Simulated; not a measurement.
**Monolayer T-ZrS2, strain -3 %: surface electronic structure**

Wanted: the bands by layer, the work function or ionisation potential, and valence spectra of monolayer T-ZrS2, strain -3 %.

Method: DFT, PBEsol, plane-wave PAW, scalar-relativistic; PAW set soft_1.

### Step 1. Set-up

The cell holds 3 atoms: 2 S and 1 Zr. Its edges and angles: a = 3.521 Å, b = 3.521 Å, c = 17.916 Å, α = 90.0°, β = 90.0°, γ = 120.0°. It derives from ZrS2. How the cell was made: sheets cut from a layered crystal; 1 sheet; biaxial strain (%): -3. Regions: L1, 1 atom (1 S); L2, 1 atom (1 Zr); L3, 1 atom (1 S). Vacuum lies along c.

### Step 2. Relaxing the atoms

Levels and vacuum steps follow bond lengths, so the atoms are relaxed first. A dispersion term is on.

Input file input.yaml:

```yaml
crystal:
  lattice:
    - [3.5210990698, 0.0, 0.0]
    - [-1.7605495344, 3.0493612434, 0.0]
    - [0.0, 0.0, 17.91564]
  atoms:
    - { symbol: S, position: [0.333333333, 0.666666667, 0.58137136] }
    - { symbol: Zr, position: [0.0, 0.0, 0.5] }
    - { symbol: S, position: [0.666666667, 0.333333333, 0.41862864] }
kpoints:
  mp_grid: { grid: [6, 6, 1] }
scf:
  occupations: { method: fermi_dirac, width: 0.02 }
  n_extra_bands: 8
hamiltonian:
  xc: pbesol
  pseudopotentials: { kind: paw, paw: { folder: soft_1 }, xc_functional: pbe }
  dispersion: d3bj
output:
  forces: true
  write_potential: true
  volumetric_format: []
relax:
  f_tol: 0.03
  max_steps: 45
```

Started as:

```bash
> dft run input.yaml --threads 4 --pin off --max-ram 11264MiB --backend cpu --events-out ev --progress --plain --runs-dir out
```

Numbers of over 12 decimals in the logs are rounded to 6 here.

What it wrote:

```text
scf.n_extra_bands = 8 over 12 filled bands (N_el = 24.0): the run solves 20 bands
Engine: dft, x86_64-unknown-linux-gnu
Pseudopotentials: kind: paw
Pseudopotential: S, paw, valence charge 6, recommended cutoff 420 eV (normal), soft_1/S.paw
Pseudopotential: Zr, paw, valence charge 12, recommended cutoff 420 eV (normal), soft_1/Zr.paw
Functional definition: PBEsol
  exchange = pbesol_x
  correlation = pbesol_c
Crystal: 3 atoms, lattice volume = 192.362 Å³
Basis set: ecut = 420 eV, 3749 PW (Γ), exchange–correlation on 48×48×240 points (8 copies of the dense FFT grid, shifted against one another)
Bands: 20, of which v1, the nominal top of the filled ones, is band 12 counted from 1 (11 counted from 0)
Symmetry: 12 space group operations
Space group: P-3m1 (ITA 164), of the structure as read, at distance tolerance 5.8e-5 Å
k-points: 7 of 36
Non-local potential: S, projectors of the file, l = 0: 2, l = 1: 2, l = 2: 1
Non-local potential: Zr, projectors of the file, l = 0: 3, l = 1: 2, l = 2: 2, l = 3: 1
PAW form: soft (Blöchl's): semilocal exchange-correlation on the pseudo side does not see the compensation charge
PAW frozen core: S, regenerated for the run's functional, and the local potential with it (the file was generated under x = pbe(κ = 0.804, μ = 0.219515), c = pbe(β = 0.066725))
PAW frozen core: Zr, regenerated for the run's functional, and the local potential with it (the file was generated under x = pbe(κ = 0.804, μ = 0.219515), c = pbe(β = 0.066725))
PAW one-centre angular grid: S, 110 points (default); XC on 64 Gauss nodes
PAW one-centre angular grid: Zr, 590 points (default); XC on 64 Gauss nodes
Initial density: superposition of atomic densities (neutral atoms: chi_scale 0, normalization atom)
Initial wavefunctions: pseudopotential atomic-orbital guess
Functional: x = pbesol(κ = 0.804, μ = 0.123457), c = pbesol(β = 0.046)
SCF iter   1: F=—  HF=-5904.456211 eV  |F-HF|=—  |Δ(HF+E_count)|=         —  Δρ=2.82e-2  dr2=2.37e0  ethr=3.10e-3  ⟨swp⟩=10.4  Hψ=1097  notcnv=0
preconditioner: auto → none  [insulator: Δε(μ)=1.485 eV  Ē_g=10.720 eV  σ=0.020 eV  W_gap=1.00  n_scr=10 (ndim 8)  ℏωp=10.7 eV  f_vac=0.624  D(μ)=0.00/eV (n_scr^D=0)  ε∞_Penn≈2.0]
SCF iter   2: F=—  HF=-5903.686951 eV  |F-HF|=—  |Δ(HF+E_count)|=   7.69e-1  Δρ=1.05e-2  dr2=1.41e-1  ethr=3.10e-3  ⟨swp⟩=4.0  Hψ=416  notcnv=0  defer=18
SCF iter   3: F=—  HF=-5903.668060 eV  |F-HF|=—  |Δ(HF+E_count)|=   1.89e-2  Δρ=5.04e-3  dr2=5.52e-2  ethr=5.87e-4  ⟨swp⟩=3.1  Hψ=237  notcnv=0  defer=18
SCF iter   4: F=—  HF=-5903.674039 eV  |F-HF|=—  |Δ(HF+E_count)|=   5.98e-3  Δρ=3.48e-3  dr2=7.22e-2  ethr=2.30e-4  ⟨swp⟩=3.0  Hψ=242  notcnv=0  defer=18
SCF iter   5: F=—  HF=-5903.661856 eV  |F-HF|=—  |Δ(HF+E_count)|=   1.22e-2  Δρ=1.06e-3  dr2=6.37e-3  ethr=2.30e-4  ⟨swp⟩=2.6  Hψ=187  notcnv=0  defer=18
SCF iter   6: F=—  HF=-5903.660911 eV  |F-HF|=—  |Δ(HF+E_count)|=   9.45e-4  Δρ=1.72e-4  dr2=1.03e-4  ethr=2.65e-5  ⟨swp⟩=2.7  Hψ=231  notcnv=0  defer=18
SCF iter   7: F=-5903.660895 eV  HF=-5903.660895 eV  |F-HF|=2.12e-7  |Δ(HF+E_count)|=   1.55e-5  Δρ=2.35e-5  dr2=7.00e-7  ethr=9.38e-8  ⟨swp⟩=12.1  Hψ=1143  notcnv=0
SCF 1 converged in 7 iterations: F = -5903.660895 eV  dr2 = 7.00e-7
  greatest PAW one-centre occupation: 0.996 electrons in one spin orbital (limit 2), on the Zr atom at site 1 (counted from 0), in its partial waves of l = 0
relax step   1: F+E_penalty+E_count = -5903.66089519 eV  Δ(F+E_penalty+E_count) = +0.000e0 eV  max|allowed force component| = 4.971e-1 eV/Å  Δτ_max = 0.0000 Å  (7 SCF iters, dr2 threshold 2.25e-5 eV, accepted)
Initial density: handed on by an earlier stage of this run
Initial wavefunctions: those handed on with the density
iter 1 solved again at ethr=2.66e-4 eV; its pass at ethr=3.10e-3 eV (dr2=6.39e-2 eV) is discarded
SCF iter   1: F=—  HF=-5903.679180 eV  |F-HF|=—  |Δ(HF+E_count)|=         —  Δρ=2.71e-3  dr2=5.92e-2  ethr=2.66e-4  ⟨swp⟩=2.0  Hψ=640  notcnv=0  defer=19
preconditioner: auto → none  [insulator: Δε(μ)=0.585 eV  Ē_g=9.878 eV  σ=0.020 eV  W_gap=1.00  n_scr=10 (ndim 8)  ℏωp=10.7 eV  f_vac=0.632  D(μ)=0.00/eV (n_scr^D=0)  ε∞_Penn≈2.2]
SCF iter   2: F=—  HF=-5903.691965 eV  |F-HF|=—  |Δ(HF+E_count)|=   1.28e-2  Δρ=4.03e-3  dr2=1.36e-1  ethr=2.47e-4  ⟨swp⟩=4.4  Hψ=314  notcnv=0  defer=19  recentre
SCF iter   3: F=—  HF=-5903.667859 eV  |F-HF|=—  |Δ(HF+E_count)|=   2.41e-2  Δρ=6.43e-4  dr2=1.13e-3  ethr=2.47e-4  ⟨swp⟩=2.9  Hψ=220  notcnv=0  defer=19
SCF iter   4: F=—  HF=-5903.667687 eV  |F-HF|=—  |Δ(HF+E_count)|=   1.73e-4  Δρ=1.62e-4  dr2=5.03e-5  ethr=4.72e-6  ⟨swp⟩=2.0  Hψ=223  notcnv=0  defer=19
SCF iter   5: F=-5903.667676 eV  HF=-5903.667678 eV  |F-HF|=1.81e-6  |Δ(HF+E_count)|=   9.02e-6  Δρ=6.16e-5  dr2=4.84e-6  ethr=6.43e-8  ⟨swp⟩=13.4  Hψ=1118  notcnv=0
SCF 2 converged in 5 iterations: F = -5903.667676 eV  dr2 = 4.84e-6
relax step   2: F+E_penalty+E_count = -5903.66767573 eV  Δ(F+E_penalty+E_count) = -6.781e-3 eV  max|allowed force component| = 3.880e-1 eV/Å  Δτ_max = 0.0692 Å  (5 SCF iters, dr2 threshold 1.54e-5 eV, accepted)
SCF iter   1: F=—  HF=-5903.682058 eV  |F-HF|=—  |Δ(HF+E_count)|=         —  Δρ=1.20e-3  dr2=1.16e-2  ethr=5.45e-4  ⟨swp⟩=3.4  Hψ=369  notcnv=0  defer=18
preconditioner: auto → none  [insulator: Δε(μ)=0.597 eV  Ē_g=9.933 eV  σ=0.020 eV  W_gap=1.00  n_scr=10 (ndim 8)  ℏωp=10.7 eV  f_vac=0.637  D(μ)=0.00/eV (n_scr^D=0)  ε∞_Penn≈2.2]
SCF iter   2: F=—  HF=-5903.683825 eV  |F-HF|=—  |Δ(HF+E_count)|=   1.77e-3  Δρ=1.64e-3  dr2=2.19e-2  ethr=4.82e-5  ⟨swp⟩=4.0  Hψ=348  notcnv=0  defer=18
SCF iter   3: F=—  HF=-5903.679682 eV  |F-HF|=—  |Δ(HF+E_count)|=   4.14e-3  Δρ=2.12e-4  dr2=1.03e-4  ethr=4.82e-5  ⟨swp⟩=2.9  Hψ=225  notcnv=0  defer=18
SCF iter   4: F=—  HF=-5903.679741 eV  |F-HF|=—  |Δ(HF+E_count)|=   5.91e-5  Δρ=6.20e-5  dr2=8.16e-6  ethr=3.92e-8  ⟨swp⟩=11.9  Hψ=1158  notcnv=0
SCF iter   5: F=-5903.679739 eV  HF=-5903.679739 eV  |F-HF|=5.20e-8  |Δ(HF+E_count)|=   1.97e-6  Δρ=1.90e-5  dr2=3.62e-7  ethr=3.40e-8  ⟨swp⟩=10.7  Hψ=1015  notcnv=0
SCF 3 converged in 5 iterations: F = -5903.679739 eV  dr2 = 3.62e-7
relax step   3: F+E_penalty+E_count = -5903.67973863 eV  Δ(F+E_penalty+E_count) = -1.206e-2 eV  max|allowed force component| = 1.956e-2 eV/Å  Δτ_max = 0.0325 Å  (5 SCF iters, dr2 threshold 9.41e-6 eV, accepted)
iter 1 solved again at ethr=1.52e-9 eV; its pass at ethr=3.10e-3 eV (dr2=3.64e-7 eV) is discarded
SCF iter   1: F=—  HF=-5903.679700 eV  |F-HF|=—  |Δ(HF+E_count)|=         —  Δρ=1.91e-5  dr2=3.64e-7  ethr=1.52e-9  ⟨swp⟩=1.0  Hψ=452  notcnv=0  defer=18
preconditioner: auto → none  [insulator: Δε(μ)=0.626 eV  Ē_g=9.941 eV  σ=0.020 eV  W_gap=1.00  n_scr=10 (ndim 8)  ℏωp=10.7 eV  f_vac=0.636  D(μ)=0.00/eV (n_scr^D=0)  ε∞_Penn≈2.2]
SCF iter   2: F=-5903.679739 eV  HF=-5903.679739 eV  |F-HF|=1.37e-8  |Δ(HF+E_count)|=   3.89e-5  Δρ=8.50e-6  dr2=8.41e-8  ethr=4.17e-10  ⟨swp⟩=9.1  Hψ=878  notcnv=0
SCF 4 converged in 2 iterations: F = -5903.679739 eV  dr2 = 8.41e-8
relax step   4: F+E_penalty+E_count = -5903.67973865 eV  Δ(F+E_penalty+E_count) = -1.649e-8 eV  max|allowed force component| = 1.963e-2 eV/Å  Δτ_max = 0.0000 Å  (2 SCF iters, accepted)
NSCF: frozen V_eff on 7 k-points
the band table was solved once a step of the walk had ended and its energy, with any forces and stress, was formed, with the checks that follow a solve (1243 applications of the Hamiltonian). They found nothing against the state; the energy, forces and stress were not computed again (output.eigenvalues in the input reference)
SCF converged after 2 iterations
Free energy (F): -5903.679739 eV
Harris-Foulkes:  -5903.679739 eV  (|F-HF|=1.37e-8)
Internal energy: -5903.679739 eV  (E = F + TS)
E sigma→0 (E₀):  -5903.679739 eV
Entropy (-TS):   -0.000000 eV (-0.000 meV/atom)
Fermi energy:    -1.167444 eV
--- Per-component energies (eV) ---
  E_band       = -370.863768
  E_kinetic    = 529.736002
  E_local      = -9509.549010  (includes V_loc(G=0)·N_el)
  E_nonlocal   = 144.085458
  E_hartree    = 4464.290015
  E_xc         = -331.117814
  E_vxc        = -349.297904  (∫ρ·V_xc dr)
  E_paw        = -4094.114941  (= ΣΔE_a)
  E_vpaw       = -114.431300  (= ΣTr[D̂ρ^β])
  E_aug_tail   = -0.000025  (compensation charges beyond the density's cutoff)
  E_ewald      = 2893.332247
  E_disp       = -0.631291  (pairwise vdW)
  E_core_change = 0.289620  (= ΣΔE_core)
  E_smearing   = -0.000000  (= −TS)
  E_closure    = -0.000000  (closes the sum)
  Σ components = -5903.679739   (vs F -5903.679739, Δ=0.00e0)
--- Forces (eV/Å), atoms counted from 1 ---
  atom   1  S     -0.00000000     0.00000000     0.01962920
  atom   2  Zr    -0.00000000    -0.00000000     0.00000000
  atom   3  S      0.00000000    -0.00000000    -0.01962920
  max |Σ_I F_I| component: 1.85e-17 eV/Å
--- Band table (eV; the first three rows and the last of 7) ---
  k-point 0: bands = [... 8 lower, -4.1755, -2.7720, -1.4762, -1.4762, 0.0789, 0.0789, 0.7076, 3.6877, ... 4 higher]
  k-point 1: bands = [... 8 lower, -4.0263, -3.1072, -2.2434, -2.1355, -0.0319, 0.9114, 1.1927, 2.9524, ... 4 higher]
  k-point 2: bands = [... 8 lower, -4.2808, -3.9899, -2.6544, -2.4884, -0.6134, 1.7788, 1.9752, 3.8529, ... 4 higher]
  k-point 6: bands = [... 8 lower, -4.9602, -3.6757, -3.6757, -3.3937, 1.0910, 1.5677, 1.5677, 3.9896, ... 4 higher]
--- Relaxed structure (4 steps of the walk, 4 accepted, 0 SCFs on fresh bases) ---
  F+E_penalty+E_count = -5903.67973865 eV   max|allowed force component| = 1.963e-2 eV/Å
  atoms:
    - { symbol: S, position: [0.333333, 0.666667, 0.583418] }
    - { symbol: Zr, position: [0, 0, 0.5] }
    - { symbol: S, position: [0.666667, 0.333333, 0.416582] }
```

Wall time 1.5 s (4 threads of Intel Xeon Platinum 8375C at 2.90GHz (Ice Lake), shared host); peak memory 0.49 GiB; 4.8 s of CPU time.

Relaxation path:

| step | energy less that of the first step (eV) | largest force component (eV/Å) |
| --- | --- | --- |
| 1 | 0.0000 | 0.4971 |
| 2 | -0.0068 | 0.3880 |
| 3 | -0.0188 | 0.0196 |
| 4 | -0.0188 | 0.0196 |

The run keeps the 12 symmetry operations that it works with, so distortions that break them were not tested.

The atoms that moved most (Å):

```
atom     dx     dy      dz  length
  S3  0.000  0.000  -0.037   0.037
  S1  0.000  0.000   0.037   0.037
```

The relaxed structure:

```xyz
3
Lattice="3.5211 0.0000 0.0000 -1.7605 3.0494 0.0000 0.0000 0.0000 17.9156" Properties=species:S:1:pos:R:3
S     0.0000    2.0329   10.4523
Zr    0.0000    0.0000    8.9578
S     1.7605    1.0165    7.4633
```

A gap read on the k-mesh alone can miss the band edges.

This step gave:

```
free energy                                                         : -5903.6797 eV
Fermi energy                                                        : -1.167 eV
symmetry operations                                                 : 12
gap on the k-mesh                                                   : 0.6257 eV
ionisation potential, upper face                                    : 6.120 eV
upper vacuum level less the lowest empty level (Kohn–Sham affinity) : 5.494 eV
ionisation potential, lower face                                    : 6.120 eV
```

The relaxation ends 6.3 meV an atom lower, with a largest force component of 0.020 eV/Å.

### Step 3. Bands by layer

The main run: bands along the zone's path, the projected DOS and the planar potential.

Input file input.yaml:

```yaml
crystal:
  lattice:
    - [3.5210990696, -3.0e-10, 0.0]
    - [-1.7605495346, 3.0493612437, 0.0]
    - [0.0, 0.0, 17.91564]
  atoms:
    - { symbol: S, position: [0.3333333333, 0.6666666667, 0.5834184958] }
    - { symbol: Zr, position: [0.0, 0.0, 0.5] }
    - { symbol: S, position: [0.6666666667, 0.3333333333, 0.4165815042] }
kpoints:
  mp_grid: { grid: [12, 12, 1] }
scf:
  occupations: { method: fermi_dirac, width: 0.02 }
  n_extra_bands: 8
hamiltonian:
  xc: pbesol
  pseudopotentials: { kind: paw, paw: { folder: soft_1 }, xc_functional: pbe }
output:
  forces: true
  write_potential: true
  volumetric_format: []
  dos:
    projected: true
    de: 0.05
    e_range: [-30, 12]
    method: { smearing: { sigma: 0.12, scheme: gaussian } }
  eigenstates:
    kpoints:
      - [0.33333333, 0.33333333, 0.0]
      - [0.31666667, 0.31666667, 0.0]
      - [0.3, 0.3, 0.0]
      - [0.28333333, 0.28333333, 0.0]
      - [0.26666667, 0.26666667, 0.0]
      - [0.25, 0.25, 0.0]
      # [... 40 more points ...]
      - [0.36666667, 0.26666667, 0.0]
      - [0.35, 0.3, 0.0]
    e_range: [-8.0, 6.0]
    unfold:
      supercell_matrix: [[1, 0, 0], [0, 1, 0], [0, 0, 1]]
      layers:
        axis: 3
        edges: [0.193313, 0.437436, 0.46651, 0.53349, 0.562564, 0.806687]
```

What it wrote:

```text
[...]
Crystal: 3 atoms, lattice volume = 192.362 Å³
Basis set: ecut = 420 eV, 3749 PW (Γ), exchange–correlation on 48×48×240 points (8 copies of the dense FFT grid, shifted against one another)
Bands: 20, of which v1, the nominal top of the filled ones, is band 12 counted from 1 (11 counted from 0)
Symmetry: 12 space group operations
[...]
k-points: 19 of 144
[...]
SCF iter   1: F=—  HF=-5903.832450 eV  |F-HF|=—  |Δ(HF+E_count)|=         —  Δρ=2.79e-2  dr2=2.30e0  ethr=3.10e-3  ⟨swp⟩=10.3  Hψ=2968  notcnv=0
[...]
SCF iter   9: F=-5903.067083 eV  HF=-5903.067083 eV  |F-HF|=1.27e-9  |Δ(HF+E_count)|=   2.15e-9  Δρ=1.17e-6  dr2=2.16e-9  ethr=1.65e-10  ⟨swp⟩=9.7  Hψ=2465  notcnv=0
SCF 1 converged in 9 iterations: F = -5903.067083 eV  dr2 = 2.16e-9
[...]
NSCF: frozen V_eff on 48 k-points
SCF converged after 9 iterations
Free energy (F): -5903.067083 eV
[...]
Internal energy: -5903.067083 eV  (E = F + TS)
E sigma→0 (E₀):  -5903.067083 eV
Fermi energy:    -1.170272 eV
[...]
--- Forces (eV/Å), atoms counted from 1 ---
  atom   1  S      0.00000000    -0.00000000     0.07704790
  atom   2  Zr     0.00000000     0.00000000     0.00000000
  atom   3  S     -0.00000000     0.00000000    -0.07704790
  max |Σ_I F_I| component: 0.00e0 eV/Å
--- Band table (eV; the first three rows and the last of 19) ---
  k-point 0: bands = [... 8 lower, -4.1776, -2.7777, -1.4842, -1.4842, 0.0856, 0.0856, 0.7135, 3.6878, ... 4 higher]
  k-point 1: bands = [... 8 lower, -4.1321, -2.5417, -2.0433, -1.7299, 0.1380, 0.3777, 0.8476, 3.3171, ... 4 higher]
  k-point 2: bands = [... 8 lower, -4.0287, -3.1119, -2.2492, -2.1406, -0.0272, 0.9157, 1.1971, 2.9541, ... 4 higher]
  k-point 18: bands = [... 8 lower, -4.9640, -3.6789, -3.6789, -3.3992, 1.0989, 1.5712, 1.5712, 3.9934, ... 4 higher]
```

Elapsed: 2.6 s, on 4 threads; peak memory 0.52 GiB.

This step gave:

- free energy: -5903.0671 eV
- Fermi energy: -1.170 eV
- gap on the k-mesh: 0.6374 eV
- zero of energy: valence-band maximum
- share of occupied states in no projected shell: 0.0064 of the occupied states in the window
- ionisation potential, upper face: 6.128 eV
- upper vacuum level less the lowest empty level (Kohn–Sham affinity): 5.490 eV
- ionisation potential, lower face: 6.128 eV

A(k,E), total over k along the path and E. Zero: valence-band maximum.

Values in eV⁻¹, 12 rows by 16 columns, each cell a mean:
```
0.17 1.00 1.33 1.17 1.66 1.08 0.35 0.74 1.05 0.96 0.28 0.42 0.91 0.65 0.32 0.14
1.47 0.84 0.58 0.91 0.63 0.11 0.08 0.09 0.18 1.06 1.72 1.45 1.00 1.25 1.75 1.72
1.34 1.72 1.67 1.35 1.51 1.44 1.06 1.30 1.78 0.87 0.13 0.06 0.05 0.06 0.42 1.07
0.06 0.09 0.21 0.56 0.75 1.34 1.81 1.53 0.97 0.89 0.66 0.23 0.15 0.74 0.58 0.06
0.03 0.04 0.05 0.07 0.09 0.30 1.54 0.81 0.14 0.13 0.34 0.76 0.83 0.24 0.04 0.03
0.07 0.12 0.69 0.94 1.55 2.31 0.84 1.79 2.07 1.77 1.51 1.02 0.95 0.36 0.10 0.07
2.06 1.42 1.20 1.75 1.21 0.32 0.59 0.35 0.78 0.43 0.49 1.01 1.05 1.67 1.63 2.11
1.20 2.26 1.93 1.32 1.23 1.74 1.80 1.77 1.48 1.92 2.03 2.08 2.50 2.23 2.10 1.20
2.25 1.74 1.75 1.63 1.57 0.94 0.69 0.80 1.25 1.50 1.52 0.85 0.28 0.57 1.39 2.24
0.08 0.09 0.07 0.05 0.06 0.13 0.33 0.22 0.08 0.06 0.11 0.77 0.90 0.89 0.46 0.08
0.02 0.02 0.02 0.02 0.02 0.02 0.02 0.02 0.02 0.02 0.02 0.03 0.04 0.03 0.03 0.02
0.01 0.01 0.01 0.01 0.01 0.01 0.01 0.01 0.01 0.01 0.01 0.01 0.01 0.01 0.01 0.01
```
Columns: k along the path (Å⁻¹) from 0 to 2.81; rows upwards: E (eV) from -7.39 to 4.91.

A(k,E), top over k along the path and E. Zero: valence-band maximum.

Ten even steps from '0' (0.00 eV⁻¹) to '9' (1.24 eV⁻¹), each cell a mean:
```
002222245431013322200000000000
000001000000000010000000000000
000000110000000000011100001110
320000001100000013310000000023
112322100122222320000000000011
000112333332122100000000000100
000000000000110111100000011000
000000000000000000012222200000
000000000003740000000000000000
000000022265256421000000000000
000034325752125657775444300000
124310233201210220013444574421
974356531000000022000000014579
126752123234443224556666666621
342113632220001222443344442144
765565343200000133331100001367
001100000122222100012200013310
000000000000000000000023220000
000000000000000000000000000000
000000000000000000000000000000
000000000000000000000000000000
000000000000000000000000000000
```
Columns: k along the path (Å⁻¹) from 0 to 2.81; rows upwards: E (eV) from -7.39 to 4.91.

A(k,E), middle over k along the path and E. Zero: valence-band maximum.

Ten even steps from '_' (0.00 eV⁻¹) to '@' (1.77 eV⁻¹), each cell a mean:
```
____::--::::--++++==--..__..----::::--________________..____
____..++++--..__________________..________--++****==..______
..==++::..::==::____________________..++%%%%####**##@@@@--..
@@++..________::--..____________::**##++..____________::**@@
==++**++==--::....::::::::::::++++::____________________--==
______::--==++**######**++****--____________________..--..__
____________________..--++--::::----::____________::::______
____________________________________..::::::::::::__________
____________________________________________________________
____________________..______....____________________________
________________..::..______........::::....________________
____..________....________________________........::....____
==--::::..::::..____________________________________..::--==
__..::----..__..::::--++++++--::::::::----------------::..__
__..______::==::::::::______::::::::::::..............__....
--::::::----::----::__________..------::______________..::--
__________________..::::----::..________....________....____
____________________________________________........________
____________________________________________________________
____________________________________________________________
____________________________________________________________
____________________________________________________________
```
Columns: k along the path (Å⁻¹) from 0 to 2.81; rows upwards: E (eV) from -7.39 to 4.91.

[end of part 1 of 2]

[Logs are printed without paths, hosts, clocks, repeated set-up lines and the standing remarks that a program may print on its own settings, such as how far it seeks lower states.]

[Hosts, paths, dates, database ids (printed as entryN), source tags and the programs' standing remarks are cut or masked in the printed files.]

[Maps of the electrostatic potential energy from the program leave out the sawtooth potential of an applied field or a dipole correction, so their vacuum need not be flat; work functions include it.]
